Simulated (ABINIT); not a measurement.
# SnS (Pnma): modes at Γ and the response to a field, part 3 of 3

Aim: the zone-centre modes of SnS (Pnma).

ABINIT 10.8.3; DFT LDA, scalar-relativistic, plane waves, HGH norm-conserving pseudopotentials.

So far. Step 6 (Zone-centre response): The acoustic modes at Γ come out as far as 2.0 cm⁻¹ from zero, where they should vanish, a small numerical error; the Born charges miss their sum rule by 1.9 e, too much: mesh or cutoff is short for the field response. Step 7 (Zone-centre analysis): Before neutrality was imposed the Born charges missed it by 1.9 e, so ε₀, the LO modes and the intensities above are not converged in mesh or cutoff. The relaxed cell has a, b, c = 10.984, 3.940, 4.222 Å (conventional setting).

### Step 8. Sum rules set otherwise (asr 0)

Without the rule the raw error of the acoustic modes shows.

The input, anaddb.abi:

```
ddb_filepath "gamma_DDB"
output_file "anaddb.abo"
outdata_prefix "anaddb"
asr 0
chneut 0
enunit 2
eivec 1
nph1l 1
qph1l 0.0 0.0 0.0 1.0
dieflag 1
nph2l 3
qph2l 
    1.0 0.0 0.0 0.0
    0.0 0.0 1.0 0.0
    1.0 1.0 1.0 0.0
```

The input, mrgddb.in:

```
gamma_DDB
merged
2
dfpt_gammao_DS2_DDB
gso_DDB
```

Run with:

```sh
> mrgddb < mrgddb.in > mrgddb.log
> OMP_NUM_THREADS=1 anaddb anaddb.abi > anaddb.log
```

anaddb.abo, the main output file:

```text
[banners, grids, parts of the stress and lines that vanish by symmetry left out]
-outvars_anaddb: echo values of input variables ----------------------

 Flags :
[...]
Dielectric Tensor and Effective Charges
[...]
Effective charge tensors after
[...]
Phonon wavevector (reduced coordinates) :  0.00000  0.00000  0.00000
 Phonon energies in Hartree :
[...]
Phonon energies in meV     :
-  7.215162E-02  1.926482E-01  2.453508E-01  4.988105E+00  5.974375E+00
-  7.005793E+00  8.417307E+00  8.422235E+00  8.429190E+00  1.034900E+01
-  1.153349E+01  1.214069E+01  1.820209E+01  2.071042E+01  2.257520E+01
-  2.276630E+01  2.418611E+01  2.445380E+01  2.614990E+01  2.710318E+01
-  2.812602E+01  2.815797E+01  2.818619E+01  3.416360E+01
 Phonon frequencies in cm-1    :
-  5.819420E-01  1.553813E+00  1.978887E+00  4.023178E+01  4.818659E+01
-  5.650553E+01  6.789016E+01  6.792991E+01  6.798600E+01  8.347034E+01
-  9.302386E+01  9.792130E+01  1.468098E+02  1.670408E+02  1.820813E+02
-  1.836226E+02  1.950741E+02  1.972332E+02  2.109132E+02  2.186019E+02
-  2.268517E+02  2.271093E+02  2.273370E+02  2.755480E+02
 Phonon frequencies in Thz     :
-  1.744618E-02  4.658213E-02  5.932555E-02  1.206118E+00  1.444597E+00
-  1.693993E+00  2.035296E+00  2.036487E+00  2.038169E+00  2.502378E+00
-  2.788785E+00  2.935607E+00  4.401247E+00  5.007756E+00  5.458660E+00
-  5.504868E+00  5.848175E+00  5.912903E+00  6.323018E+00  6.553519E+00
-  6.800842E+00  6.808566E+00  6.815391E+00  8.260721E+00
 Phonon energies in Kelvin  :
-  8.372848E-01  2.235590E+00  2.847177E+00  5.788456E+01  6.932975E+01
-  8.129885E+01  9.767879E+01  9.773598E+01  9.781669E+01  1.200952E+02
[...]
-  3.263890E+02  3.267596E+02  3.270872E+02  3.964521E+02
[...]
-  1  9.44125585E-04  0.00000000E+00 -2.62430099E-04
-     0.00000000E+00  0.00000000E+00  0.00000000E+00
-  2  9.44125585E-04  0.00000000E+00  2.62430099E-04
-     0.00000000E+00  0.00000000E+00  0.00000000E+00
-  3 -9.44125585E-04  0.00000000E+00 -2.62430099E-04
-     0.00000000E+00  0.00000000E+00  0.00000000E+00
-  4 -9.44125585E-04  0.00000000E+00  2.62430099E-04
-     0.00000000E+00  0.00000000E+00  0.00000000E+00
-  5 -8.47388758E-04  0.00000000E+00  6.34292112E-05
-     0.00000000E+00  0.00000000E+00  0.00000000E+00
-  6 -8.47388758E-04  0.00000000E+00 -6.34292112E-05
-     0.00000000E+00  0.00000000E+00  0.00000000E+00
-  7  8.47388758E-04  0.00000000E+00  6.34292112E-05
-     0.00000000E+00  0.00000000E+00  0.00000000E+00
-  8  8.47388758E-04  0.00000000E+00 -6.34292112E-05
-     0.00000000E+00  0.00000000E+00  0.00000000E+00
[...]
-  1  0.00000000E+00  1.04871254E-03  0.00000000E+00
-     0.00000000E+00  0.00000000E+00  0.00000000E+00
-  2  0.00000000E+00 -1.04871254E-03  0.00000000E+00
-     0.00000000E+00  0.00000000E+00  0.00000000E+00
[...]
-     0.00000000E+00  0.00000000E+00  0.00000000E+00
[...]
-     0.00000000E+00  0.00000000E+00  0.00000000E+00
[...]
-     0.00000000E+00  0.00000000E+00  0.00000000E+00
[...]
-     0.00000000E+00  0.00000000E+00  0.00000000E+00
[...]
-   7     Real    0.0000E+00  0.0000E+00  0.0000E+00  0.0000E+00  0.0000E+00  0.0000E+00  0.0000E+00
[...]
-   8     Real    0.0000E+00  0.0000E+00  0.0000E+00  0.0000E+00  0.0000E+00  0.0000E+00  0.0000E+00
[...]
-   9     Real    3.6874E-06  0.0000E+00  0.0000E+00  0.0000E+00  0.0000E+00  0.0000E+00  3.6874E-06
[...]
Phonon at Gamma, with non-analyticity in the
[...]
Phonon energies in Hartree :
[...]
Phonon energies in meV     :
[...]
Phonon frequencies in cm-1    :
[...]
Phonon frequencies in Thz     :
[...]
Phonon energies in Kelvin  :
[...]
Phonon at Gamma, with non-analyticity in the
[...]
Phonon energies in Hartree :
[...]
Phonon energies in meV     :
[...]
Phonon frequencies in cm-1    :
[...]
Phonon frequencies in Thz     :
[...]
Phonon energies in Kelvin  :
[...]
-  1.338406E+02  1.473593E+02  2.112265E+02  2.403344E+02  2.619744E+02
-  2.806682E+02  2.837746E+02  3.034570E+02  3.112370E+02  3.145193E+02
[...]
-  2  0.00000000E+00 -1.04871254E-03  0.00000000E+00
-     0.00000000E+00  0.00000000E+00  0.00000000E+00
-  3  0.00000000E+00  1.04871254E-03  0.00000000E+00
-     0.00000000E+00  0.00000000E+00  0.00000000E+00
-  4  0.00000000E+00 -1.04871254E-03  0.00000000E+00
-     0.00000000E+00  0.00000000E+00  0.00000000E+00
-  5  0.00000000E+00 -4.53265888E-04  0.00000000E+00
-     0.00000000E+00  0.00000000E+00  0.00000000E+00
-  6  0.00000000E+00  4.53265888E-04  0.00000000E+00
-     0.00000000E+00  0.00000000E+00  0.00000000E+00
-  7  0.00000000E+00 -4.53265888E-04  0.00000000E+00
-     0.00000000E+00  0.00000000E+00  0.00000000E+00
[...]
Phonon at Gamma, with non-analyticity in the
[...]
Phonon energies in Hartree :
[...]
Phonon energies in meV     :
-  7.386867E-02  2.436917E-01  4.904151E-01  4.988105E+00  5.974375E+00
-  7.005793E+00  8.417307E+00  8.422235E+00  8.440815E+00  1.034900E+01
-  1.153349E+01  1.227290E+01  2.002859E+01  2.071042E+01  2.267856E+01
-  2.418611E+01  2.445380E+01  2.614990E+01  2.694610E+01  2.766614E+01
[...]
Phonon frequencies in cm-1    :
[...]
Phonon frequencies in Thz     :
[...]
Phonon energies in Kelvin  :
[...]
-  1.338406E+02  1.424211E+02  2.324221E+02  2.403344E+02  2.631738E+02
-  2.806682E+02  2.837746E+02  3.034570E+02  3.126965E+02  3.210522E+02
[...]
-  7 -3.38757333E-05  2.92597467E-05  6.39876240E-04
-     0.00000000E+00  0.00000000E+00  0.00000000E+00
-  8 -4.53029597E-05  2.92597467E-05 -6.05444296E-04
-     0.00000000E+00  0.00000000E+00  0.00000000E+00
[...]
Direction                     Dielectric constant
[...]
0.00000   0.00000   1.00000     35.44127159
   1.00000   1.00000   1.00000     41.29726853
-
```

The job ended after 0.52 s (1 thread of Arm Neoverse V2, shared host).

Numbers from this step:

```
highest optical zone-centre mode (no LO-TO term) : 275.6 cm⁻¹
mean static dielectric constant                  : 41.28
```

Zone-centre frequencies as printed; negative means imaginary. Modes:

```csv
mode,frequency (cm⁻¹)
1,0.58
2,1.55
3,1.98
4,40.23
5,48.19
6,56.51
7,67.89
8,67.93
9,67.99
10,83.47
11,93.02
12,97.92
13,146.8
14,167
15,182.1
16,183.6
17,195.1
18,197.2
19,210.9
20,218.6
21,226.8
22,227.1
23,227.3
24,275.6
```

### Step 9. Summary of results

| Quantity | Value |
| --- | --- |
| space group after relaxation | Pnma |
| volume per atom | 22.8 Å³ |
| highest optical zone-centre mode (no LO-TO term) | 275.5 cm⁻¹ |
| lowest optical zone-centre mode | 40.2 cm⁻¹ |
| highest mode moved by the LO-TO term (probably not converged in the k mesh) | 280.9 cm⁻¹ |
| mean high-frequency dielectric constant (probably not converged in the k mesh) | 16.8 |
| largest Born charge in size (third of the trace) (probably not converged in the k mesh) | 3.93 e |
| mean static dielectric constant (probably not converged in the k mesh) | 41.5 |
| imaginary optical modes at the zone centre (no q mesh in this session) | none |

In words: At the LDA level the optical modes of SnS (Pnma) at the zone centre (no LO-TO term) run from 40 to 276 cm⁻¹. The base run prints -0.54 GPa, mostly the error of a finite basis; the relaxation, with a smoothed and higher cutoff, had brought the cell to rest. Along the directions run, the highest mode that the macroscopic field moves lies at 281 cm⁻¹. Lattice motion raises the mean dielectric constant from 16.81 to 41.52. The Born charges miss their sum rule by 1.9 e, a sign that the k mesh or the cutoff is short for the field response. ε∞, the Born charges and what follows from them are probably not converged in the k mesh. These are harmonic frequencies at zero temperature: anharmonic shifts and linewidths and thermal expansion are left out. The HGH files keep few electrons and have no core correction, which is cheap but rough for Sn. The relaxed cell is 6 % smaller in volume than the measured one, and all results belong to that cell.

[Host names and launcher messages were left out of these logs when they were recorded.]

[Logs are printed without paths, hosts, clocks, repeated set-up lines and the standing remarks that a program may print on its own settings, such as how far it seeks lower states.]

[Hosts, paths, dates, database ids (printed as entryN), source tags and the programs' standing remarks are cut or masked in the printed files.]
